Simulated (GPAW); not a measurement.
# NaC: optical spectrum from first principles

Wanted: where NaC starts to absorb, how strongly, and its refractive index. The cell comes from an older database entry, whose edges can differ from later determinations, mostly by under a per cent.

Method: DFT, RPBE, plane-wave PAW (GPAW data sets), scalar-relativistic, RPA, optical limit, in GPAW 26.7.0.

### Step 1. The structure

The structure is orthorhombic, space group Immm (No. 71). Conventional cell: a = 4.189 Å, b = 5.386 Å, c = 6.401 Å, α = 90.00°, β = 90.00°, γ = 90.00°. Nearest to Na lie 6 C at 2.61 to 2.72 Å. C has 1 C at 1.20 Å and 6 Na at 2.61 to 2.72 Å nearest. Farther neighbours are not listed.

### Step 2. Ground state

The self-consistent density comes first; it also tells whether there is a gap, which decides the occupations and the need for a Drude term.

This step: DFT, RPBE, plane-wave PAW (GPAW data sets), scalar-relativistic, ground state (GPAW 26.7.0).

gs.py reads:

```python
from ase import Atoms
from ase.dft.bandgap import bandgap
from gpaw import GPAW, PW, FermiDirac

atoms = Atoms(['Na', 'Na', 'C', 'C'],
              cell=[[-2.09465000, 2.69310000, 3.20035000],
                    [2.09465000, -2.69310000, 3.20035000],
                    [2.09465000, 2.69310000, -3.20035000]],
              scaled_positions=[[0.24460000, 0.24460000, 0.00000000],
                                [0.75540000, 0.75540000, 0.00000000],
                                [0.38860000, 0.00000000, 0.38860000],
                                [0.61140000, 0.00000000, 0.61140000]],
              pbc=[True, True, True])
atoms.calc = GPAW(mode=PW(500), xc='RPBE', kpts={'size': (7, 7, 7), 'gamma': True},
                  occupations=FermiDirac(0.05), maxiter=150, txt='gs.txt')
print('energy (eV)', atoms.get_potential_energy())
print('Fermi level (eV)', atoms.calc.get_fermi_level())
print('valence electrons', atoms.calc.get_number_of_electrons())
print('gap (eV)', bandgap(atoms.calc, output=None)[0])
print('direct gap (eV)', bandgap(atoms.calc, direct=True, output=None)[0])
atoms.calc.write('gs.gpw')
```

Started as:

```
$ OMP_NUM_THREADS=1 python gs.py
```

Numbers of over 12 decimals in the logs are rounded to 6 here.

Log:

```text
__  _  _
 | _ |_)|_||  |
 |__||  | ||/\| - 26.7.0

Versions:
  Python: 3.12.14
  ASE:    3.29.0
  Numpy:  2.5.5
  Scipy:  1.18.1
  Libxc:  7.0.0

Input parameters:
  mode=PW(ecut=500.0),
  kpts=MonkhorstPack(size=(7, 7, 7), gamma=True),
  maxiter=150,
  occupations=Occupations(name='fermi-dirac', width=0.05, fixmagmom=False),
  xc=XC(name='RPBE')

Diagonalizing LCAO Hamiltonian
Converting LCAO to pw mode

       Na

       Na
        CC

Atoms  # Å, Bohr magnetons
|   | symbol |         x |         y |         z |    initial magnetic moments |
| 0 |     Na | -0.000000 | -0.000000 |  1.565611 | ( 0.0000,  0.0000,  0.0000) |
| 1 |     Na | -0.000000 |  0.000000 |  4.835089 | ( 0.0000,  0.0000,  0.0000) |
| 2 |      C |  0.000000 |  2.093077 |  0.000000 | ( 0.0000,  0.0000,  0.0000) |
| 3 |      C | -0.000000 |  3.293123 | -0.000000 | ( 0.0000,  0.0000,  0.0000) |

Unit cell  # Å
| periodic |         x |         y |         z |  lengths |     angles |
|      yes | -2.094650 |  2.693100 |  3.200350 | 4.677883 | 126.797657 |
|      yes |  2.094650 | -2.693100 |  3.200350 | 4.677883 | 109.701377 |
|      yes |  2.094650 |  2.693100 | -3.200350 | 4.677883 |  93.663195 |

Number of symmetries: 8
Symmetry operations  # r_c * U_cc + t_c -> r_c
|   | kind |            matrix            |
| 0 |  σ   |  1, 1, 1,  0, 0,-1,  0,-1, 0 |
| 1 |  E   |  1, 0, 0,  0, 1, 0,  0, 0, 1 |
| 2 |  C2  |  0, 1, 0,  1, 0, 0, -1,-1,-1 |
| 3 |  C2  |  0, 0, 1, -1,-1,-1,  1, 0, 0 |
| 4 |  σ   |  0, 0,-1,  1, 1, 1, -1, 0, 0 |
| 5 |  σ   |  0,-1, 0, -1, 0, 0,  1, 1, 1 |
| 6 |  i   | -1, 0, 0,  0,-1, 0,  0, 0,-1 |
| 7 |  C2  | -1,-1,-1,  0, 0, 1,  0, 1, 0 |

BZ-sampling:
  Number of BZ points: 343
  Number of IBZ points: 64

  Monkhorst-Pack size: [7, 7, 7]
  Monkhorst-Pack shift: [0, 0, 0]

K-points  # in reciprocal-cell coordinates
|     |                                coordinates |     weight |
|   0 | (  0.00000000,   0.00000000,   0.00000000) | 0.00291545 |
|   1 | (  0.14285714,  -0.14285714,  -0.14285714) | 0.00583090 |
|   2 | (  0.14285714,  -0.14285714,   0.00000000) | 0.01166181 |
|   3 | (  0.14285714,  -0.14285714,   0.14285714) | 0.00583090 |
|   4 | (  0.14285714,   0.00000000,  -0.14285714) | 0.01166181 |
|   5 | (  0.14285714,   0.00000000,   0.00000000) | 0.01166181 |
|   6 | (  0.14285714,   0.14285714,  -0.14285714) | 0.00583090 |
|   7 | (  0.28571429,  -0.28571429,  -0.28571429) | 0.00583090 |
|   8 | (  0.28571429,  -0.28571429,  -0.14285714) | 0.01166181 |
|   9 | (  0.28571429,  -0.28571429,   0.00000000) | 0.01166181 |
| ... |                                            |            |
|  63 | (  0.42857143,   0.42857143,   0.42857143) | 0.02332362 |

Plane wave coefficients: 1865
Cutoff: 500.0 eV

Spin-components: 1 (collinear spins)
Bands:           18
Projectors:      20
Spin-degeneracy: 2
Datatype:        complex128

Parallelization:
  kpt:    1
  domain: 1
  band:   1

Density:
  Valence electrons: 22.0
  Components: 1
  Grid points: [25 25 25]
  Charge: 0.0  # |e|

Potential:
  Grid points: [25 25 25]

species:
  Na:
    name:    Sodium
    id:
    Z:       11.0
    valence: 7
    core:    4
    charge:  0.0  # [|e|]
    compensation charges:
      type: gauss
      rc: 0.37  # [Å]
      lmax: 2
    cutoffs:
      filter: 2.17  # [Å]
      core: 2.59  # [Å]
    projectors
    | kind |    occ | energy [eV] | rcut [Å] |
    |   3s |  1.000 |      -2.721 |    1.201 |
    |   2p |  6.000 |     -28.640 |    1.217 |
    |   3p |  0.000 |      -0.777 |    1.217 |
    |    s |        |      24.491 |    1.201 |
    |    d |        |       0.000 |    1.238 |

    Using partial waves for Na as LCAO basis

  C:
    name:    Carbon
    id:
    Z:       6.0
    valence: 4
    core:    2
    charge:  0.0  # [|e|]
    compensation charges:
      type: gauss
      rc: 0.20  # [Å]
      lmax: 2
    cutoffs:
      filter: 1.14  # [Å]
      core: 1.14  # [Å]
    projectors
    | kind |    occ | energy [eV] | rcut [Å] |
    |   2s |  2.000 |     -13.815 |    0.635 |
    |   2p |  2.000 |      -5.254 |    0.635 |
    |    s |        |      13.396 |    0.635 |
    |    p |        |      21.957 |    0.635 |
    |    d |        |       0.000 |    0.635 |

    Using partial waves for C as LCAO basis

Reference energy: -10901.536749  # eV

eigensolver:
  PPCG
  Converge bands: occupied
  niter=2

density mixing:
  MSR1-Mixer
  Pratt-step length: 0.05
  Maximum mixing coefficient: 0.75
  Old densities: 10
  SVD Regularization: 0.005
  Good broyden scale: 1.0
  Trust region scale: 1.0
  Backstep threshold: 4.0
  History deletion threshold: 6.0
  Fourier metric: weight=20.0, sigma=0.015

occupation numbers:
  Fermi-Dirac:
    width: 0.0500  # eV

poisson solver:
  ecut: 4000.0  # eV

xc functional:
  name: RPBE with 2 nearest neighbor stencil

convergence criteria:
- Maximum [total energy] change in last 3 cyles: 0.0005 eV / valence electron
- Maximum integral of absolute [dens]ity change: 0.0001 electrons / valence electron
- Maximum integral of absolute [eigenst]ate change: 4e-08 eV^2 / valence electron
maximum number of iterations: 150

SCF iterations
|iter     |      energy | eigst |  dens |
|iter:   1||  -22.315567 | +0.14 |       |
|iter:   2||  -21.623805 | -1.89 | -0.92 |
|iter:   3||  -19.060500 | -0.77 | -0.96 |
|iter:   4||  -19.068989 | -2.64 | -1.60 |
|iter:   5||  -19.083392 | -3.20 | -1.90 |
|iter:   6||  -19.084117 | -4.66 | -2.75 |
|iter:   7||  -19.084243c| -5.27 | -3.33 |
|iter:   8||  -19.084249c| -6.46 | -4.05c|
|iter:   9||  -19.084250c| -7.90c| -4.83c|

Converged in 9 steps
SCF loop duration: 28.915 s (3.213 s/step)
Energy contributions relative to reference atoms: (reference = -10901.536749)

Energy contributions:
  Kinetic:          29.315577
  Coulomb:         -27.127017
  Zero:             -0.048428
  External:          0.000000
  Xc:              -21.224382
  Entropy:          -0.000000
  Spinorbit:         0.000000
  ----------------------------
  Free energy:     -19.084250
  Extrapolated:    -19.084250

dipole moment: (-12.210812, 5.703751, -6.778072)  # |e|*Ang

Fermi level: 1.724
Eigenvalues  # (at kpt = [0.000, 0.000, 0.000])
| band index |      eig [eV] | occ [0-2] |
|          0 |       -22.232 |     2.000 |
|        ... |               |           |
|          3 |       -22.203 |     2.000 |
|          4 |       -22.183 |     2.000 |
|          5 |       -22.158 |     2.000 |
|          6 |       -12.427 |     2.000 |
|          7 |        -2.665 |     2.000 |
|          8 |        -1.741 |     2.000 |
|          9 |        -1.211 |     2.000 |
|         10 |        -1.120 |     2.000 |
|         11 |         4.597 |     0.000 |
|         12 |         5.711 |     0.000 |
|         13 |         6.079 |     0.000 |
|         14 |         9.094 |     0.000 |
|         15 |        10.465 |     0.000 |
|         16 |        10.878 |     0.000 |
|         17 |        11.365 |     0.000 |

Gap: 3.953 eV
Transition (v -> c):
  (s=0, k=22, n=10, [0.29, 0.29, 0.29]) -> (s=0, k=26, n=11, [0.43, -0.43, 0.00])
Direct/indirect transitions are different
Direct gap: 3.990 eV
Transition at: (s=0, k=26, n=10, [0.43, -0.43, 0.00])

--- standard output ---
energy (eV) -19.084250
Fermi level (eV) 1.723700
valence electrons 22.0
gap (eV) 3.952506
direct gap (eV) 3.990265
```

Run time: 31 s. Hardware: 1 thread of Arm Neoverse V2, shared host; peak memory 0.2 GiB.

Read-outs, printed or worked out from the files:

* energy: -19.08 eV
* Fermi energy: 1.724 eV
* gap on the k-mesh: 3.953 eV
* direct gap on the mesh: 3.990 eV
* electrons: 22

There is a gap, 3.95 eV on this mesh (points off the mesh can give less), so no carriers' term is needed.

### Step 3. Bands for the response

The response needs many more empty bands than the density does.

This step: DFT, RPBE, plane-wave PAW (GPAW data sets), scalar-relativistic, bands at fixed density (GPAW 26.7.0).

nscf.py reads:

```python
from ase.dft.bandgap import bandgap
from gpaw import GPAW, FermiDirac

calc = GPAW('gs.gpw').fixed_density(kpts={'size': (8, 8, 8), 'gamma': True}, nbands=52, convergence={'bands': 46},
                                    occupations=FermiDirac(0.001), txt='nscf.txt')
print('gap (eV)', bandgap(calc, output=None)[0])
print('direct gap (eV)', bandgap(calc, direct=True, output=None)[0])
print('top band over the Fermi level (eV)', min(calc.get_eigenvalues(kpt=k)[45] for k in range(len(calc.get_ibz_k_points()))) - calc.get_fermi_level())
calc.write('full.gpw', mode='all')
```

Started as:

```
$ OMP_NUM_THREADS=1 python nscf.py
```

Log:

```text
Diagonalizing LCAO Hamiltonian
Converting LCAO to pw mode
convergence criteria:
- Maximum integral of absolute [eigenst]ate change: 4e-08 eV^2 / valence electron
maximum number of iterations: 150

SCF iterations
|iter     |      energy | eigst |  dens |
|iter:   1||             | +3.56 |       |
|iter:   2||             | +2.22 |       |
|iter:   3||             | +1.15 |       |
|iter:   4||             | -0.12 |       |
|iter:   5||             | -1.21 |       |
|iter:   6||             | -2.28 |       |
|iter:   7||             | -3.16 |       |
|iter:   8||             | -4.17 |       |
|iter:   9||             | -5.00 |       |
|iter:  10||             | -5.98 |       |
|iter:  11||             | -6.75 |       |
|iter:  12||             | -7.35 |       |
|iter:  13||             | -7.86c|       |
SCF steps: 13
  __  _  _
 | _ |_)|_||  |
 |__||  | ||/\| - 26.7.0

Versions:
  Python: 3.12.14
  ASE:    3.29.0
  Numpy:  2.5.5
  Scipy:  1.18.1
  Libxc:  7.0.0

Input parameters:
  mode=PW(ecut=500.0),
  convergence={'bands': 46},
  gpts=array([25, 25, 25]),
  kpts=MonkhorstPack(size=(8, 8, 8), gamma=True),
  maxiter=150,
  nbands=52,
  occupations=Occupations(name='fermi-dirac', width=0.001, fixmagmom=False),
  parallel={},
  xc=XC(name='RPBE')

--- standard output ---
gap (eV) 3.822602
direct gap (eV) 3.852159
top band over the Fermi level (eV) 31.021971
```

Wall time 2.8 min (1 thread); peak memory 0.34 GiB.

Numbers from this step:

| Quantity | Value |
| --- | --- |
| gap on the k-mesh | 3.823 eV |
| direct gap on the mesh | 3.852 eV |

(Continued in part 2 of 2.)

[Machine, clock and banner lines and Python warnings are left out of the logs.]

[Logs are printed without paths, hosts, clocks, repeated set-up lines and the standing remarks that a program may print on its own settings, such as how far it seeks lower states.]

[Hosts, paths, dates, database ids (printed as entryN), source tags and the programs' standing remarks are cut or masked in the printed files.]
